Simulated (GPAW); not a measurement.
# Magnetic state of EuTiO3 from several starts

Aim: find out whether EuTiO3 carries moments, and which collinear order costs least.

Main program and level: GPAW 26.7.0; PBE with U = 6 eV on Eu f and U = 3 eV on Ti d; plane waves with GPAW's PAW setups, scalar-relativistic.

Report form: the programs' logs are mostly left out.

### 1. Set-up

The structure is cubic, space group Pm-3m (No. 221). The conventional cell has a = 3.905 Å, b = 3.905 Å, c = 3.905 Å, α = 90.00°, β = 90.00°, γ = 90.00°. Nearest to Eu lie 12 O at 2.76 Å. Nearest to Ti lie 6 O at 1.95 Å. O has 2 Ti at 1.95 Å and 4 Eu at 2.76 Å nearest. Farther neighbours and most contacts between anions are not listed.

### 2. Order 1, typed as ferro ++

Parallel moments need no larger cell; this start tests for a ferromagnetic state only. A Hubbard U of customary size acts on the open shell; it was not fitted to this crystal.

order1.py reads:

```python
import json
import numpy as np
from ase import Atoms
from ase.parallel import paropen, parprint
from gpaw import GPAW

atoms = Atoms(['Eu', 'Ti', 'O', 'O', 'O'],
    cell=[[3.905, 0.0, 0.0],
         [0.0, 3.905, 0.0],
         [0.0, 0.0, 3.905]],
    scaled_positions=[[0.0, 0.0, 0.0],
         [0.5, 0.5, 0.5],
         [0.5, 0.5, 0.0],
         [0.0, 0.5, 0.5],
         [0.5, 0.0, 0.5]],
    pbc=True,
    magmoms=[7.0, 1.0, 0.0, 0.0, 0.0])
atoms.calc = GPAW(mode={'name': 'pw', 'ecut': 700},
    xc='PBE',
    kpts={'size': (8, 8, 8), 'gamma': True},
    occupations={'name': 'fermi-dirac', 'width': 0.1},
    convergence={'density': 1e-05, 'energy': 1e-05},
    maxiter=200,
    setups={'Eu': ':f,6.0', 'Ti': ':d,3.0'},
    txt='order1.txt')
e = atoms.get_potential_energy(force_consistent=True)
res = {'free_energy': e, 'energy_sigma0': atoms.get_potential_energy(), 'fermi_energy': atoms.calc.get_fermi_level()}
res['moments'] = atoms.get_magnetic_moments().tolist()
res['total'] = atoms.get_magnetic_moment()
parprint('site moments (muB):', np.round(res['moments'], 3))
parprint(f"total moment: {res['total']:.3f} muB")
parprint(f'free energy: {e:.6f} eV')
atoms.calc.write('order1.gpw')
with paropen('results.json', 'w') as f:
    json.dump(res, f)
```

The run is started by

```sh
$ OMP_NUM_THREADS=1 mpirun -n 4 gpaw python order1.py > order1.log
```

Elapsed: 51 s, on 4 MPI ranks of Arm Neoverse V1, shared host; peak memory 0.97 GiB; 3.4 min of CPU time.

Spin moment in the augmentation sphere by atom:

```
atom  spin moment in the augmentation sphere (μB)
 Eu1                                         6.78
 Ti2                                         0.03
  O3                                        -0.01
  O4                                        -0.01
  O5                                        -0.01
```

Read from the output:

```yaml
magnetization: 6.996 μB
final_state: ferromagnetic
```

The moments seeded on 1 Ti atom fell under 0.15 μB.

After 15 cycles the largest moment stands at 6.78 μB.

### 3. Order 2, typed as antiferro q=(0,0,1/2) +-+-

Another pattern of signs weighs the neighbour shells otherwise.

This order needs a doubled cell of 10 atoms. Its mesh is chosen so that both cells sample the same points.

order2.py reads:

```python
import json
import numpy as np
from ase import Atoms
from ase.parallel import paropen, parprint
from gpaw import GPAW

atoms = Atoms(['Eu', 'Eu', 'Ti', 'Ti', 'O', 'O', 'O', 'O', 'O', 'O'],
    cell=[[3.905, 0.0, 0.0],
         [0.0, 3.905, 0.0],
         [0.0, 0.0, 7.81]],
    scaled_positions=[[0.0, 0.0, 0.0],
         [0.0, 0.0, 0.5],
         [0.5, 0.5, 0.25],
         [0.5, 0.5, 0.75],
         [0.5, 0.5, 0.0],
         [0.5, 0.5, 0.5],
         [0.0, 0.5, 0.25],
         [0.0, 0.5, 0.75],
         [0.5, 0.0, 0.25],
         [0.5, 0.0, 0.75]],
    pbc=True,
    magmoms=[7.0, -7.0, 1.0, -1.0, 0.0, 0.0, 0.0, 0.0, 0.0, 0.0])
atoms.calc = GPAW(mode={'name': 'pw', 'ecut': 700},
    xc='PBE',
    kpts={'size': (8, 8, 4), 'gamma': True},
    occupations={'name': 'fermi-dirac', 'width': 0.1},
    convergence={'density': 1e-05, 'energy': 1e-05},
    maxiter=200,
    setups={'Eu': ':f,6.0', 'Ti': ':d,3.0'},
    txt='order2.txt')
e = atoms.get_potential_energy(force_consistent=True)
res = {'free_energy': e, 'energy_sigma0': atoms.get_potential_energy(), 'fermi_energy': atoms.calc.get_fermi_level()}
res['moments'] = atoms.get_magnetic_moments().tolist()
res['total'] = atoms.get_magnetic_moment()
parprint('site moments (muB):', np.round(res['moments'], 3))
parprint(f"total moment: {res['total']:.3f} muB")
parprint(f'free energy: {e:.6f} eV')
atoms.calc.write('order2.gpw')
with paropen('results.json', 'w') as f:
    json.dump(res, f)
```

The run is started by

```sh
$ OMP_NUM_THREADS=1 mpirun -n 4 gpaw python order2.py > order2.log
```

Run time: 3.8 min. Hardware: 4 MPI ranks; peak memory 1.6 GiB.

Spin moment in the augmentation sphere by atom:

| atom | spin moment in the augmentation sphere (μB) |
| --- | --- |
| Eu1 | 6.78 |
| Eu2 | -6.78 |
| Ti3 | 0.00 |
| Ti4 | 0.00 |
| O5 | -0.01 |
| O6 | 0.01 |
| O7 | 0.00 |
| O8 | 0.00 |
| O9 | 0.00 |
| O10 | 0.00 |

Numbers from this step:

```
magnetization : 0 μB
final state   : antiferromagnetic
```

The moments seeded on 2 Ti atoms fell under 0.15 μB.

It lies 0.716 meV a seeded atom over the first start, and its largest moment is 6.78 μB against 6.78 μB.

### 4. Start 3: antiferro q=(1/2,1/2,1/2) +-+-

Reversing part of the moments tests the sign of the couplings between them.

The cell is doubled to 10 atoms to hold this order. Its mesh is chosen so that both cells sample the same points.

order3.py reads:

```python
import json
import numpy as np
from ase import Atoms
from ase.parallel import paropen, parprint
from gpaw import GPAW

atoms = Atoms(['Eu', 'Eu', 'Ti', 'Ti', 'O', 'O', 'O', 'O', 'O', 'O'],
    cell=[[7.81, 0.0, 0.0],
         [3.905, 3.905, 0.0],
         [3.905, 0.0, 3.905]],
    scaled_positions=[[0.0, 0.0, 0.0],
         [0.5, 0.0, 0.0],
         [0.75, 0.5, 0.5],
         [0.25, 0.5, 0.5],
         [0.0, 0.5, 0.0],
         [0.5, 0.5, 0.0],
         [0.5, 0.5, 0.5],
         [0.0, 0.5, 0.5],
         [0.0, 0.0, 0.5],
         [0.5, 0.0, 0.5]],
    pbc=True,
    magmoms=[7.0, -7.0, 1.0, -1.0, 0.0, 0.0, 0.0, 0.0, 0.0, 0.0])
atoms.calc = GPAW(mode={'name': 'pw', 'ecut': 700},
    xc='PBE',
    kpts={'size': (4, 8, 8), 'gamma': True},
    occupations={'name': 'fermi-dirac', 'width': 0.1},
    convergence={'density': 1e-05, 'energy': 1e-05},
    maxiter=200,
    setups={'Eu': ':f,6.0', 'Ti': ':d,3.0'},
    txt='order3.txt')
e = atoms.get_potential_energy(force_consistent=True)
res = {'free_energy': e, 'energy_sigma0': atoms.get_potential_energy(), 'fermi_energy': atoms.calc.get_fermi_level()}
res['moments'] = atoms.get_magnetic_moments().tolist()
res['total'] = atoms.get_magnetic_moment()
parprint('site moments (muB):', np.round(res['moments'], 3))
parprint(f"total moment: {res['total']:.3f} muB")
parprint(f'free energy: {e:.6f} eV')
atoms.calc.write('order3.gpw')
with paropen('results.json', 'w') as f:
    json.dump(res, f)
```

The run is started by

```sh
$ OMP_NUM_THREADS=1 mpirun -n 4 gpaw python order3.py > order3.log
```

The job ended after 8.9 min (4 MPI ranks; peak memory 2.7 GiB).

Spin moment in the augmentation sphere by atom:

| atom | spin moment in the augmentation sphere (μB) |
| --- | --- |
| Eu1 | 6.78 |
| Eu2 | -6.78 |
| Ti3 | 0.00 |
| Ti4 | 0.00 |
| O5 | 0.00 |
| O6 | 0.00 |
| O7 | 0.00 |
| O8 | 0.00 |
| O9 | 0.00 |
| O10 | 0.00 |

This step gave:

```yaml
magnetization: 0 μB
final_state: antiferromagnetic
```

The moments seeded on 2 Ti atoms fell under 0.15 μB.

It lies 0.329 meV a seeded atom over the first start, and its largest moment is 6.78 μB against 6.78 μB.

### 5. Run 4 (antiferro q=(0,1/2,1/2) +-+-)

This order needs a doubled cell of 10 atoms. Its mesh is chosen so that both cells sample the same points.

order4.py reads:

```python
import json
import numpy as np
from ase import Atoms
from ase.parallel import paropen, parprint
from gpaw import GPAW

atoms = Atoms(['Eu', 'Eu', 'Ti', 'Ti', 'O', 'O', 'O', 'O', 'O', 'O'],
    cell=[[3.905, 0.0, 0.0],
         [0.0, 7.81, 0.0],
         [0.0, 3.905, 3.905]],
    scaled_positions=[[0.0, 0.0, 0.0],
         [0.0, 0.5, 0.0],
         [0.5, 0.0, 0.5],
         [0.5, 0.5, 0.5],
         [0.5, 0.25, 0.0],
         [0.5, 0.75, 0.0],
         [0.0, 0.0, 0.5],
         [0.0, 0.5, 0.5],
         [0.5, 0.75, 0.5],
         [0.5, 0.25, 0.5]],
    pbc=True,
    magmoms=[7.0, -7.0, 1.0, -1.0, 0.0, 0.0, 0.0, 0.0, 0.0, 0.0])
atoms.calc = GPAW(mode={'name': 'pw', 'ecut': 700},
    xc='PBE',
    kpts={'size': (8, 4, 8), 'gamma': True},
    occupations={'name': 'fermi-dirac', 'width': 0.1},
    convergence={'density': 1e-05, 'energy': 1e-05},
    maxiter=200,
    setups={'Eu': ':f,6.0', 'Ti': ':d,3.0'},
    txt='order4.txt')
e = atoms.get_potential_energy(force_consistent=True)
res = {'free_energy': e, 'energy_sigma0': atoms.get_potential_energy(), 'fermi_energy': atoms.calc.get_fermi_level()}
res['moments'] = atoms.get_magnetic_moments().tolist()
res['total'] = atoms.get_magnetic_moment()
parprint('site moments (muB):', np.round(res['moments'], 3))
parprint(f"total moment: {res['total']:.3f} muB")
parprint(f'free energy: {e:.6f} eV')
atoms.calc.write('order4.gpw')
with paropen('results.json', 'w') as f:
    json.dump(res, f)
```

The run is started by

```sh
$ OMP_NUM_THREADS=1 mpirun -n 4 gpaw python order4.py > order4.log
```

Wall time 8.8 min (4 MPI ranks); peak memory 2.2 GiB.

This step gave:

| Property | Result |
| --- | --- |
| magnetization | 0 μB |
| final state | antiferromagnetic |
| largest moment | 6.778 μB |

The moments seeded on 2 Ti atoms fell under 0.15 μB.

It lies 0.791 meV a seeded atom over the first start, and its largest moment is 6.78 μB against 6.78 μB.

### 6. Order 5, typed as ferri +-

order5.py reads:

```python
import json
import numpy as np
from ase import Atoms
from ase.parallel import paropen, parprint
from gpaw import GPAW

atoms = Atoms(['Eu', 'Ti', 'O', 'O', 'O'],
    cell=[[3.905, 0.0, 0.0],
         [0.0, 3.905, 0.0],
         [0.0, 0.0, 3.905]],
    scaled_positions=[[0.0, 0.0, 0.0],
         [0.5, 0.5, 0.5],
         [0.5, 0.5, 0.0],
         [0.0, 0.5, 0.5],
         [0.5, 0.0, 0.5]],
    pbc=True,
    magmoms=[7.0, -1.0, 0.0, 0.0, 0.0])
atoms.calc = GPAW(mode={'name': 'pw', 'ecut': 700},
    xc='PBE',
    kpts={'size': (8, 8, 8), 'gamma': True},
    occupations={'name': 'fermi-dirac', 'width': 0.1},
    convergence={'density': 1e-05, 'energy': 1e-05},
    maxiter=200,
    setups={'Eu': ':f,6.0', 'Ti': ':d,3.0'},
    txt='order5.txt')
e = atoms.get_potential_energy(force_consistent=True)
res = {'free_energy': e, 'energy_sigma0': atoms.get_potential_energy(), 'fermi_energy': atoms.calc.get_fermi_level()}
res['moments'] = atoms.get_magnetic_moments().tolist()
res['total'] = atoms.get_magnetic_moment()
parprint('site moments (muB):', np.round(res['moments'], 3))
parprint(f"total moment: {res['total']:.3f} muB")
parprint(f'free energy: {e:.6f} eV')
atoms.calc.write('order5.gpw')
with paropen('results.json', 'w') as f:
    json.dump(res, f)
```

The run is started by

```sh
$ OMP_NUM_THREADS=1 mpirun -n 4 gpaw python order5.py > order5.log
```

The job ended after 59 s (4 MPI ranks; peak memory 0.97 GiB; 4 min of CPU time).

Numbers from this step:

```yaml
magnetization: 6.996 μB
final_state: ferromagnetic
largest_moment: 6.778 μB
```

The moments seeded on 1 Ti atom fell under 0.15 μB.

It lies level with the first start, and its largest moment is 6.78 μB against 6.78 μB.

### 7. Run 6 (no spin polarisation)

This run holds no moments, which gives a state to set the others against.

nospin.py reads:

```python
import json
import numpy as np
from ase import Atoms
from ase.parallel import paropen, parprint
from gpaw import GPAW

atoms = Atoms(['Eu', 'Ti', 'O', 'O', 'O'],
    cell=[[3.905, 0.0, 0.0],
         [0.0, 3.905, 0.0],
         [0.0, 0.0, 3.905]],
    scaled_positions=[[0.0, 0.0, 0.0],
         [0.5, 0.5, 0.5],
         [0.5, 0.5, 0.0],
         [0.0, 0.5, 0.5],
         [0.5, 0.0, 0.5]],
    pbc=True)
atoms.calc = GPAW(mode={'name': 'pw', 'ecut': 700},
    xc='PBE',
    kpts={'size': (8, 8, 8), 'gamma': True},
    occupations={'name': 'fermi-dirac', 'width': 0.1},
    convergence={'density': 1e-05, 'energy': 1e-05},
    maxiter=200,
    setups={'Eu': ':f,6.0', 'Ti': ':d,3.0'},
    txt='nospin.txt')
e = atoms.get_potential_energy(force_consistent=True)
res = {'free_energy': e, 'energy_sigma0': atoms.get_potential_energy(), 'fermi_energy': atoms.calc.get_fermi_level()}
parprint(f'free energy: {e:.6f} eV')
atoms.calc.write('nospin.gpw')
with paropen('results.json', 'w') as f:
    json.dump(res, f)
```

The run is started by

```sh
$ OMP_NUM_THREADS=1 mpirun -n 4 gpaw python nospin.py > nospin.log
```

Wall time 54 s (4 MPI ranks); peak memory 0.89 GiB; 3.6 min of CPU time.

This step gave:

```
final state : non-magnetic (no spin polarisation)
```

It lies 5209 meV a seeded atom over the first start.

### 8. The states side by side

These are free energies at a smearing of 0.1 eV, so its entropy term is in the differences. They are divided by the number of seeded atoms, so that cells of unlike size compare. Wavevectors q in the names are fractions of the reciprocal vectors of the first run's cell.

Orders:

```
                         start        final state  typed order kept  energy over the lowest (meV a seeded atom)  largest site moment (μB)  net moment (μB a primitive cell)  mesh matched  CPU time (s)
                      ferro ++      ferromagnetic                no                                           0                     6.778                             6.996           yes         203.5
    antiferro q=(0,0,1/2) +-+-  antiferromagnetic                no                                      0.7162                     6.778                                 0           yes         905.7
antiferro q=(1/2,1/2,1/2) +-+-  antiferromagnetic                no                                       0.329                     6.777                                 0           yes          2131
  antiferro q=(0,1/2,1/2) +-+-  antiferromagnetic                no                                      0.7905                     6.778                                 0           yes          2119
                      ferri +-      ferromagnetic                no                                           0                     6.778                             6.996           yes         237.6
          no spin polarisation       non-magnetic                 -                                        5209                         0                                 0           yes         214.7
```

### 9. Outcome

```yaml
lowest_state_found: ferromagnetic (typed ferro ++)
largest_site_moment: 6.78 μB
next_state: antiferromagnetic, 0.329 meV a seeded atom higher
run_without_spin_seeds_over_the_lowest: 5209 meV a seeded atom
```

In words: The lowest state found is ferromagnetic, reached from the start ferro ++, with moments up to 6.78 μB. The two lowest states lie so close that the mesh, the functional or spin–orbit coupling could swap them. The divisor counts seeded atoms that end without a moment (1 of 2 in the lowest run); counted by the atoms that keep one, the energies are 2 times larger. Under a U a spinless open shell is left with part-filled orbitals, which the U penalises, so its energy is no clean measure of what the moments gain. This is the lowest of 6 finished starts, no proof of the ground state. The f shell is half filled, so the spin-only picture is fair.

[Logs and program files are shortened in this print: banners, set-up blocks, solver, clock and traceback lines can be left out without a mark of their own.]

[Logs are printed without paths, hosts, clocks, repeated set-up lines and the standing remarks that a program may print on its own settings, such as how far it seeks lower states.]

[Hosts, paths, dates, database ids (printed as entryN), source tags and the programs' standing remarks are cut or masked in the printed files.]

[Where a cell is said to come from a database of computed structures, the database is the Materials Project.]
